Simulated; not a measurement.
# Cost against accuracy in the optics of ScF (model structure), part 2 of 2

How far do the settings move the optical read-outs of ScF (model structure)? The cell was made here by substitution or stacking, whether or not such a phase is known.

DFT, PBE, plane-wave PAW, default files, scalar-relativistic, independent-particle optical response without local fields.

So far. Step 4 (Coarser mesh, 12×12×1): The strongest peak stays at 9.89 eV, in 45 % of the base run's time. Step 5 (Settings drawn wide): The strongest peak stays at 9.89 eV, at about the same cost.

## Step 7: Sum at the mesh points, 21×21×1 (continued)

The absorbance of the free sheet has structure finer than the step of the table below, so its rows give means over 0.25 eV, whole bins alone (the curve runs from 0.3 to 15 eV). Peaks (eV: height): base run 2.100: 8.41, 3.250: 8.33, 4.850: 10.4, 7.350: 6.11, 8.800: 8.48, 9.900: 11.4, 11.000: 10.3; sum at the mesh points, 21×21×1 2.100: 8.39, 3.150: 8.49, 4.800: 10.4, 7.850: 6.14, 9.150: 8.07, 9.900: 11.8, 11.000: 10.1.

The runs together. Table of absorbance of the free sheet by photon energy; means over each step:

| photon energy (eV) | base run (%) | sum at the mesh points, 21×21×1 (%) |
| --- | --- | --- |
| 0.50 | 0.761 | 0.760 |
| 0.75 | 0.202 | 0.202 |
| 1.00 | 0.163 | 0.160 |
| 1.25 | 0.386 | 0.390 |
| 1.50 | 1.01 | 1.01 |
| 1.75 | 2.06 | 2.05 |
| 2.00 | 6.36 | 6.37 |
| 2.25 | 5.34 | 5.36 |
| 2.50 | 4.26 | 4.23 |
| 2.75 | 5.59 | 5.62 |
| 3.00 | 7.07 | 7.06 |
| 3.25 | 8.21 | 8.19 |
| 3.50 | 5.01 | 5.01 |
| 3.75 | 3.41 | 3.42 |
| 4.00 | 4.95 | 4.91 |
| 4.25 | 4.54 | 4.62 |
| 4.50 | 4.14 | 4.03 |
| 4.75 | 8.75 | 8.84 |
| 5.00 | 8.38 | 8.31 |
| 5.25 | 5.78 | 5.84 |
| 5.50 | 5.06 | 5.05 |
| 5.75 | 4.30 | 4.43 |
| 6.00 | 4.81 | 4.56 |
| 6.25 | 2.99 | 3.11 |
| 6.50 | 2.25 | 2.17 |
| 6.75 | 1.99 | 2.04 |
| 7.00 | 2.64 | 2.60 |
| 7.25 | 4.96 | 5.08 |
| 7.50 | 4.85 | 4.78 |
| 7.75 | 5.40 | 5.41 |
| 8.00 | 4.75 | 4.69 |
| 8.25 | 4.00 | 4.05 |
| 8.50 | 5.56 | 5.57 |
| 8.75 | 7.66 | 7.60 |
| 9.00 | 7.53 | 7.51 |
| 9.25 | 6.82 | 6.92 |
| 9.50 | 6.45 | 6.44 |
| 9.75 | 10.2 | 10.1 |
| 10.00 | 11.1 | 11.3 |
| 10.25 | 10.3 | 10.2 |
| 10.50 | 8.17 | 8.19 |
| 10.75 | 7.87 | 7.87 |
| 11.00 | 9.43 | 9.34 |
| 11.25 | 4.99 | 5.12 |
| 11.50 | 4.54 | 4.48 |
| 11.75 | 3.48 | 3.40 |
| 12.00 | 2.56 | 2.70 |
| 12.25 | 2.48 | 2.36 |
| 12.50 | 2.85 | 2.99 |
| 12.75 | 2.55 | 2.36 |
| 13.00 | 2.31 | 2.42 |
| 13.25 | 2.17 | 2.13 |
| 13.50 | 2.07 | 2.06 |
| 13.75 | 2.10 | 2.09 |
| 14.00 | 1.93 | 2.01 |
| 14.25 | 1.83 | 1.74 |
| 14.50 | 2.01 | 2.02 |
| 14.75 | 2.82 | 2.89 |

## Step 8: Biaxial strain, x +2.0 %, y +2.0 %

How does the response follow a deformation of the cell?

File input.yaml:

```yaml
crystal:
  lattice:
    - [3.3705853146, -3.3e-09, 0.0]
    - [1.6852926601, 2.9190125064, 0.0]
    - [0.0, 0.0, 19.73]
  atoms:
    - { symbol: Sc, position: [0.6666666667, 0.6666666667, 0.4354046555] }
    - { symbol: Sc, position: [0.3333333333, 0.3333333333, 0.5645953445] }
    - { symbol: F, position: [0.0, 0.0, 0.3801082762] }
    - { symbol: F, position: [0.0, 0.0, 0.6198917238] }
kpoints:
  mp_grid: { grid: [12, 12, 1] }
scf:
  occupations: { method: fermi_dirac, width: 0.05 }
hamiltonian:
  xc: pbe
  pseudopotentials: { kind: paw }
output:
  optics:
    e_range: [0, 15]
    de: 0.05
    sigma: 0.1
    drude_damping: 0.05
    nscf_kmesh: { grid: [21, 21, 1] }
    bands: { spectra_wanted_up_to: 15 }
```

Run with:

```sh
> dft run input.yaml --threads 4 --pin off --max-ram 8192MiB --backend cpu --events-out ev --progress --plain --runs-dir out
```

Numbers of over 12 decimals in the logs are rounded to 6 here.

Log:

```text
[...]
Crystal: 4 atoms, lattice volume = 194.119 Å³
Basis set: ecut = 420 eV, 3821 PW (Γ)
Bands: 22, of which v1, the nominal top of the filled ones, is band 18 counted from 1 (17 counted from 0)
[...]
k-points: 19 of 144
[...]
SCF 1 converged in 12 iterations: F = -5892.612088 eV  dr2 = 5.46e-13
[...]
SCF converged after 12 iterations
Free energy (F): -5892.612088 eV
[...]
Fermi energy:    0.787338 eV
[...]
(head of the table of spectra)
# intraband_term = drude
# n_periodic_directions = 2
[...]
# eps1_interband_at_0_completed(xx yy zz) = 16.529060 16.529060 5.795287
# k_sum = mesh_cells
# eps2_relative_error = 0.0029
# drude_weight_relative_error = 0.0040
# eps1_interband_at_0_relative_error = 0.0175
# f_sum_interband_n_eff(xx yy zz) = 18.387530 18.387530 18.479140
# f_sum_interband_n_eff_momentum_only(xx yy zz) = 14.257341 14.257341 14.492032
# fermi_ev = 0.787613
# fermi_mp_grid = 21 21 1
# fermi_mp_shift = 0 0 0
# occupation_method = fermi_dirac
# smearing_width_ev = 5e-2
# drude_damping_ev = 5e-2
[...]
# drude_plasma_energy_ev(xx yy zz) = 1.311217 1.311217 0.000000
# f_sum_intraband_n_eff(xx yy zz) = 0.242049 0.242049 0.000000
# f_sum_n_eff(xx yy zz) = 18.629579 18.629579 18.479140 of n_electrons = 36.000000
```

Run time: 32 s. Hardware: 4 threads of Intel Xeon Platinum 8488C (Sapphire Rapids), shared host; peak memory 1.4 GiB; 2.1 min of CPU time.

Numbers from this step:

```
strongest absorbance peak                           : 9.572 eV
peak absorbance                                     : 11.64 %
bands summed                                        : 70
spectra valid up to                                 : 21.32 eV
program's estimate of the k-sum error in Im epsilon : 0.29 %
electrons in the f-sum                              : 18.63
```

The atoms keep their fractional positions in the strained cell; they aren't relaxed.

The absorbance of the free sheet has structure finer than the step of the table below, so its rows give means over 0.5 eV, whole bins alone (the curve runs from 0.3 to 15 eV). Peaks (eV: height): base run 2.10: 8.41, 3.25: 8.33, 4.85: 10.4, 7.35: 6.11, 8.80: 8.48, 9.90: 11.4, 11.00: 10.3; biaxial strain, x +2.0 %, y +2.0 % 1.95: 7.71, 3.00: 7.65, 4.65: 10.6, 7.15: 6.21, 8.55: 8.72, 9.55: 11.6, 10.60: 9.73.

The runs together. Table of absorbance of the free sheet by photon energy; means over each step:

| photon energy (eV) | base run (%) | biaxial strain, x +2.0 %, y +2.0 % (%) |
| --- | --- | --- |
| 1.0 | 0.193 | 0.173 |
| 1.5 | 0.999 | 1.42 |
| 2.0 | 5.46 | 5.60 |
| 2.5 | 4.53 | 4.84 |
| 3.0 | 7.05 | 7.05 |
| 3.5 | 5.27 | 3.90 |
| 4.0 | 4.69 | 4.30 |
| 4.5 | 4.97 | 6.90 |
| 5.0 | 8.36 | 7.23 |
| 5.5 | 4.87 | 4.28 |
| 6.0 | 4.30 | 3.41 |
| 6.5 | 2.26 | 1.92 |
| 7.0 | 2.85 | 4.10 |
| 7.5 | 5.18 | 5.19 |
| 8.0 | 4.77 | 4.00 |
| 8.5 | 5.55 | 7.11 |
| 9.0 | 7.73 | 6.33 |
| 9.5 | 7.08 | 10.1 |
| 10.0 | 11.0 | 9.20 |
| 10.5 | 8.32 | 8.09 |
| 11.0 | 8.22 | 4.50 |
| 11.5 | 4.40 | 2.84 |
| 12.0 | 2.65 | 2.42 |
| 12.5 | 2.74 | 2.26 |
| 13.0 | 2.31 | 2.03 |
| 13.5 | 2.09 | 1.95 |
| 14.0 | 1.95 | 2.04 |
| 14.5 | 2.12 | 2.73 |

The strongest peak goes from 9.89 to 9.57 eV, at about the same cost.

## Step 9: Outcome

```
strongest absorbance peak : 9.89 eV
peak absorbance           : 11.4 %
```

In the base run the highest peak of the absorbance, the carriers’ rise at the lowest energies apart, is 11.4 % of normally incident light, at 9.89 eV (E ∥ x, up to 15 eV). The carriers' damping of 0.05 eV is typed, not computed; it shapes the response at the lowest energies. In the base run the cell is 19.7 Å high, and the in-plane polarisability is (ε − 1) times that height over 4π; a run in another cell uses its own height. The Fermi-Dirac width of 0.05 eV acts as an electron temperature of 580 K in the carriers' term.

[Logs are printed without paths, hosts, clocks, repeated set-up lines and the standing remarks that a program may print on its own settings, such as how far it seeks lower states.]

[Hosts, paths, dates, database ids (printed as entryN), source tags and the programs' standing remarks are cut or masked in the printed files.]
